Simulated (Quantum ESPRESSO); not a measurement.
## Li2O (Fm-3m): what a setting does to the phonons

Aim: how the phonons of Li2O (Fm-3m) move with one setting, and at what cost.

Main program and level: Quantum ESPRESSO 7.5; DFT LDA, scalar-relativistic, plane waves, PseudoDojo norm-conserving pseudopotentials.

**Measured values to reproduce.**

“Metastable Cation-Disordered Niobium Tungsten Oxides as Li-ion Battery Anode Materials” (2023, arxiv:2306.08735) reports for Li2O, antifluorite, by Raman spectroscopy (reference compound, spectrum in the supplementary information): Raman mode (T2g) about 520 cm⁻¹ [reference compound quoted in passing for comparison; spectrum shown only in the …].

### 1. The starting structure

Symmetry: Fm-3m, No. 225, cubic system. Conventional cell: a = 4.610 Å, b = 4.610 Å, c = 4.610 Å, α = 90.00°, β = 90.00°, γ = 90.00°. Nearest to Li lie 4 O at 2.00 Å. Nearest to O lie 8 Li at 2.00 Å. Farther neighbours and most contacts between anions are not listed.

### 2. A first look

Before anything dear is run, a loose run with smearing shows whether this is a metal and how far the cell is from rest.

File probe.in:

```
&control
   calculation = 'scf'
   prefix = 'x'
   outdir = './tmp'
   pseudo_dir = './pseudo'
   tprnfor = .true.
   tstress = .true.
   verbosity = 'high'
/
&system
   ibrav = 0
   nat = 3
   ntyp = 2
   ecutwfc = 84.0
   occupations = 'smearing'
   smearing = 'gaussian'
   degauss = 0.01
/
&electrons
   conv_thr = 1.0d-07
   mixing_beta = 0.7
   electron_maxstep = 100
/
ATOMIC_SPECIES
 Li      6.9400  Li.upf
 O      15.9990  O.upf
CELL_PARAMETERS angstrom
    -2.305000000    0.000000000    2.305000000
     0.000000000    2.305000000    2.305000000
    -2.305000000    2.305000000    0.000000000
ATOMIC_POSITIONS crystal
 Li     0.750000000   0.750000000   0.750000000
 Li     0.250000000   0.250000000   0.250000000
 O      0.000000000   0.000000000   0.000000000
K_POINTS automatic
 6 6 6 0 0 0
```

Launch:

```sh
$ OMP_NUM_THREADS=1 mpirun -n 4 pw.x -nk 4 -in probe.in > probe.out
```

The program printed:

```text
[banners, grids, parts of the stress and lines that vanish by symmetry left out]
Program PWSCF v.7.5
     Message from routine setup:
     using ibrav=0 with symmetry is DISCOURAGED, use correct ibrav instead
[...]
kinetic-energy cutoff     =      84.0000  Ry
     charge density cutoff     =     336.0000  Ry
     scf convergence threshold =      1.0E-07
[...]
Exchange-correlation= SLA  PW   NOGX NOGC
                           (   1   4   0   0   0   0   0)
[...]
48 Sym. Ops., with inversion, found
[...]
(     0          1          0      )
                  (     0          0          1      )
[...]
(  0.0000000  1.0000000  0.0000000 )
                  ( -0.0000000 -0.0000000  1.0000000 )
[...]
(     1          0         -1      )
                  (     0          0         -1      )
[...]
(     0          1         -1      )
                  (     0          1          0      )
[...]
( -1.0000000  0.0000000  0.0000000 )
                  (  0.0000000  1.0000000 -0.0000000 )
[...]
number of k points=    16  Gaussian smearing, width (Ry)=  0.0100
[...]
End of self-consistent calculation
[...]
the Fermi energy is     3.6563 ev
!    total energy              =     -61.75119427 Ry
[...]
convergence has been achieved in   7 iterations
[...]
atom    1 type  1   force =     0.00000000    0.00000000    0.00000000
     atom    2 type  1   force =    -0.00000000   -0.00000000   -0.00000000
     atom    3 type  2   force =     0.00000000    0.00000000    0.00000000
[...]
Total force =     0.000000     Total SCF correction =     0.000000
[...]
total   stress  (Ry/bohr**3)                   (kbar)     P=      -63.88
[...]
XML data file, charge density, pseudopotentials, collected wavefunctions

   JOB DONE.
```

The job ended after 2.6 s (4 MPI ranks of Intel Xeon at 2.70GHz, shared host; 8.6 s of CPU time).

This step gave:

```
volume per atom   : 8.164 Å³
pressure          : -6.388 GPa
gap on the k-mesh : 4.840 eV
```

A gap of 4.8 eV opens on this mesh, so the crystal is taken as an insulator; the start stands at -6.4 GPa.

### 3. Relaxing the cell and atoms

Frequencies change by per cents with a per cent of volume, so the structure is first brought to rest at this level of theory.

File relax.in:

```
&control
   calculation = 'vc-relax'
   prefix = 'x'
   outdir = './tmp'
   pseudo_dir = './pseudo'
   tprnfor = .true.
   tstress = .true.
   forc_conv_thr = 2.0d-05
   etot_conv_thr = 1.0d-07
   nstep = 40
/
&system
   ibrav = 0
   nat = 3
   ntyp = 2
   ecutwfc = 84.0
   occupations = 'fixed'
   nbnd = 8
/
&electrons
   conv_thr = 1.0d-11
   mixing_beta = 0.7
   electron_maxstep = 100
/
&ions
/
&cell
   press_conv_thr = 0.2
/
ATOMIC_SPECIES
 Li      6.9400  Li.upf
 O      15.9990  O.upf
CELL_PARAMETERS angstrom
    -2.305000000    0.000000000    2.305000000
     0.000000000    2.305000000    2.305000000
    -2.305000000    2.305000000    0.000000000
ATOMIC_POSITIONS crystal
 Li     0.750000000   0.750000000   0.750000000
 Li     0.250000000   0.250000000   0.250000000
 O      0.000000000   0.000000000   0.000000000
K_POINTS automatic
 10 10 10 0 0 0
```

Launch:

```sh
$ OMP_NUM_THREADS=1 mpirun -n 4 pw.x -nk 4 -in relax.in > relax.out
```

The program printed:

```text
[banners, grids, parts of the stress and lines that vanish by symmetry left out]
[banner, memory and clock lines left out]
Program PWSCF v.7.5

[...]
kinetic-energy cutoff     =      84.0000  Ry
     charge density cutoff     =     336.0000  Ry
     scf convergence threshold =      1.0E-11
[...]
energy convergence thresh.=      1.0E-07
     force convergence thresh. =      2.0E-05
     press convergence thresh. =      2.0E-01
     Exchange-correlation= SLA  PW   NOGX NOGC
                           (   1   4   0   0   0   0   0)
[...]
48 Sym. Ops., with inversion, found
[...]
number of k points=    47
[...]
End of self-consistent calculation
[...]
highest occupied, lowest unoccupied level (ev):     2.4691    7.3098
!    total energy              =     -61.75119757 Ry
[...]
convergence has been achieved in  11 iterations
[...]
atom    1 type  1   force =    -0.00000000    0.00000000   -0.00000000
     atom    2 type  1   force =     0.00000000   -0.00000000    0.00000000
     atom    3 type  2   force =     0.00000000    0.00000000   -0.00000000
     Total force =     0.000000     Total SCF correction =     0.000000
[...]
total   stress  (Ry/bohr**3)                   (kbar)     P=      -63.65
[...]
number of bfgs steps    =   0
[...]
CELL_PARAMETERS (angstrom)
[...]
ATOMIC_POSITIONS (crystal)
Li               0.7500000000        0.7500000000        0.7500000000
Li               0.2500000000        0.2500000000        0.2500000000
O               -0.0000000000        0.0000000000        0.0000000000
[...]
New effective cutoffs (rho, wfc):  342.37   85.85
[...]
End of self-consistent calculation
[...]
highest occupied, lowest unoccupied level (ev):     2.6921    7.5929
!    total energy              =     -61.75307140 Ry
[...]
convergence has been achieved in   6 iterations
[...]
atom    1 type  1   force =     0.00000000    0.00000000    0.00000000
     atom    2 type  1   force =     0.00000000    0.00000000    0.00000000
     atom    3 type  2   force =    -0.00000000   -0.00000000    0.00000000
     Total force =     0.000000     Total SCF correction =     0.000000
[...]
total   stress  (Ry/bohr**3)                   (kbar)     P=      -39.59
[...]
number of bfgs steps    =   1
[...]
CELL_PARAMETERS (angstrom)
[...]
ATOMIC_POSITIONS (crystal)
Li               0.7500000000        0.7500000000        0.7500000000
[...]
New effective cutoffs (rho, wfc):  353.88   88.73
[...]
End of self-consistent calculation
[...]
highest occupied, lowest unoccupied level (ev):     3.0478    8.0387
!    total energy              =     -61.75406563 Ry
[...]
convergence has been achieved in   8 iterations
[...]
atom    1 type  1   force =    -0.00000000   -0.00000000   -0.00000000
     atom    2 type  1   force =     0.00000000    0.00000000    0.00000000
     atom    3 type  2   force =    -0.00000000   -0.00000000    0.00000000
     Total force =     0.000000     Total SCF correction =     0.000000
[...]
total   stress  (Ry/bohr**3)                   (kbar)     P=        3.60
[...]
number of bfgs steps    =   2
[...]
CELL_PARAMETERS (angstrom)
[...]
ATOMIC_POSITIONS (crystal)
[...]
New effective cutoffs (rho, wfc):  352.93   88.50
[...]
End of self-consistent calculation
[...]
highest occupied, lowest unoccupied level (ev):     3.0181    8.0017
!    total energy              =     -61.75407262 Ry
[...]
convergence has been achieved in   5 iterations
[...]
atom    1 type  1   force =     0.00000000    0.00000000   -0.00000000
     atom    2 type  1   force =     0.00000000    0.00000000   -0.00000000
     atom    3 type  2   force =     0.00000000    0.00000000    0.00000000
     Total force =     0.000000     Total SCF correction =     0.000000
[...]
total   stress  (Ry/bohr**3)                   (kbar)     P=       -0.25
[...]
number of bfgs steps    =   3
[...]
CELL_PARAMETERS (angstrom)
[...]
ATOMIC_POSITIONS (crystal)
[...]
New effective cutoffs (rho, wfc):  352.99   88.51
[...]
End of self-consistent calculation
[...]
highest occupied, lowest unoccupied level (ev):     3.0200    8.0040
!    total energy              =     -61.75407265 Ry
[...]
convergence has been achieved in   4 iterations
[...]
atom    1 type  1   force =     0.00000000   -0.00000000    0.00000000
     atom    2 type  1   force =     0.00000000    0.00000000    0.00000000
     atom    3 type  2   force =    -0.00000000   -0.00000000    0.00000000
     Total force =     0.000000     Total SCF correction =     0.000000
[...]
total   stress  (Ry/bohr**3)                   (kbar)     P=       -0.00
[...]
bfgs converged in   5 scf cycles and   4 bfgs steps
[...]
End of BFGS Geometry Optimization
     Final enthalpy           =     -61.7540726548 Ry
     File ./tmp/x.bfgs deleted, as requested
[...]
CELL_PARAMETERS (angstrom)
[...]
ATOMIC_POSITIONS (crystal)
[...]
Li               0.2500000000        0.2500000000        0.2500000000
O                0.0000000000       -0.0000000000       -0.0000000000
[...]
Final scf calculation at the relaxed structure.
[...]
kinetic-energy cutoff     =      84.0000  Ry
     charge density cutoff     =     336.0000  Ry
     scf convergence threshold =      1.0E-13
[...]
press convergence thresh. =      2.0E-01
     Exchange-correlation= SLA  PW   NOGX NOGC
                           (   1   4   0   0   0   0   0)
[...]
48 Sym. Ops., with inversion, found
[...]
number of k points=    47
[...]
End of self-consistent calculation
[...]
highest occupied, lowest unoccupied level (ev):     3.0200    8.0040
!    total energy              =     -61.75405780 Ry
[...]
convergence has been achieved in  13 iterations
[...]
atom    1 type  1   force =    -0.00000000    0.00000000   -0.00000000
     atom    2 type  1   force =     0.00000000   -0.00000000    0.00000000
     atom    3 type  2   force =    -0.00000000    0.00000000    0.00000000
     Total force =     0.000000     Total SCF correction =     0.000000
[...]
total   stress  (Ry/bohr**3)                   (kbar)     P=       -0.25
[...]
XML data file, charge density, pseudopotentials, collected wavefunctions
```

Wall time 18 s (4 MPI ranks).

The steps of the relaxation:

| step | energy less that of the first step (eV) | largest force (eV/Å) | pressure (GPa) | volume (Å³) |
| --- | --- | --- | --- | --- |
| 1 | 0.0000 | 0.0000 | -6.37 | 24.49 |
| 2 | -0.0255 | 0.0000 | -3.96 | 23.71 |
| 3 | -0.0390 | 0.0000 | 0.36 | 22.56 |
| 4 | -0.0391 | 0.0000 | -0.03 | 22.65 |
| 5 | -0.0391 | 0.0000 | 0.00 | 22.64 |
| 6 | -0.0389 | 0.0000 | -0.03 | 22.64 |

| conventional cell, symmetrised | before | after | change |
| --- | --- | --- | --- |
| a (Å) | 4.610 | 4.491 | -2.6 % |
| b (Å) | 4.610 | 4.491 | -2.6 % |
| c (Å) | 4.610 | 4.491 | -2.6 % |
| volume (Å³/atom) | 8.16 | 7.55 | -7.5 % |

The relaxed structure:

```
CELL_PARAMETERS angstrom
-2.24550 0.00000 2.24550
0.00000 2.24550 2.24550
-2.24550 2.24550 0.00000
ATOMIC_POSITIONS crystal
Li 0.75000 0.75000 0.75000
Li 0.25000 0.25000 0.25000
O 0.00000 0.00000 0.00000
```

The last row of the table of steps is pw.x's closing run on a basis chosen anew for the final cell, so its energy can jump.

This step gave:

- volume per atom: 7.548 Å³
- pressure: -0.02500 GPa
- gap on the k-mesh: 4.984 eV

The volume changes by -7.5 % from the cell with which this run began.

### 4. Ground state

Perturbation theory inherits every error of the wavefunctions, so the threshold is set near the limit of the arithmetic. With a gap, occupations are fixed, which also allows the response to an electric field.

File scf.in:

```
&control
   calculation = 'scf'
   prefix = 'x'
   outdir = './tmp'
   pseudo_dir = './pseudo'
   tprnfor = .true.
   tstress = .true.
/
&system
   ibrav = 0
   nat = 3
   ntyp = 2
   ecutwfc = 84.0
   occupations = 'fixed'
   nbnd = 8
/
&electrons
   conv_thr = 1.0d-12
   mixing_beta = 0.7
   electron_maxstep = 100
/
ATOMIC_SPECIES
 Li      6.9400  Li.upf
 O      15.9990  O.upf
CELL_PARAMETERS angstrom
    -2.245495710    0.000000000    2.245495710
     0.000000000    2.245495710    2.245495710
    -2.245495710    2.245495710    0.000000000
ATOMIC_POSITIONS crystal
 Li     0.750000000   0.750000000   0.750000000
 Li     0.250000000   0.250000000   0.250000000
 O      0.000000000   0.000000000   0.000000000
K_POINTS automatic
 12 12 12 0 0 0
```

Launch:

```sh
$ OMP_NUM_THREADS=1 mpirun -n 4 pw.x -nk 4 -in scf.in > scf.out
```

The program printed:

```text
[banners, grids, parts of the stress and lines that vanish by symmetry left out]
[banner, memory and clock lines left out]
Program PWSCF v.7.5

[...]
kinetic-energy cutoff     =      84.0000  Ry
     charge density cutoff     =     336.0000  Ry
     scf convergence threshold =      1.0E-12
[...]
Exchange-correlation= SLA  PW   NOGX NOGC
                           (   1   4   0   0   0   0   0)
[...]
48 Sym. Ops., with inversion, found
[...]
number of k points=    72
[...]
End of self-consistent calculation
[...]
highest occupied, lowest unoccupied level (ev):     3.0200    8.0040
!    total energy              =     -61.75405769 Ry
[...]
convergence has been achieved in  13 iterations
[...]
atom    1 type  1   force =    -0.00000000   -0.00000000    0.00000000
     atom    2 type  1   force =     0.00000000    0.00000000    0.00000000
     atom    3 type  2   force =    -0.00000000    0.00000000   -0.00000000
     Total force =     0.000000     Total SCF correction =     0.000000
[...]
total   stress  (Ry/bohr**3)                   (kbar)     P=       -0.25
[...]
XML data file, charge density, pseudopotentials, collected wavefunctions
```

Run time: 6.7 s. Hardware: 4 MPI ranks; 26 s of CPU time.

The cell stands at -0.025 GPa, close enough for phonons.

[end of part 1 of 9]

[Host names and launcher messages were left out of these logs when they were recorded.]

[Logs are printed without paths, hosts, clocks, repeated set-up lines and the standing remarks that a program may print on its own settings, such as how far it seeks lower states.]

[Hosts, paths, dates, database ids (printed as entryN), source tags and the programs' standing remarks are cut or masked in the printed files.]
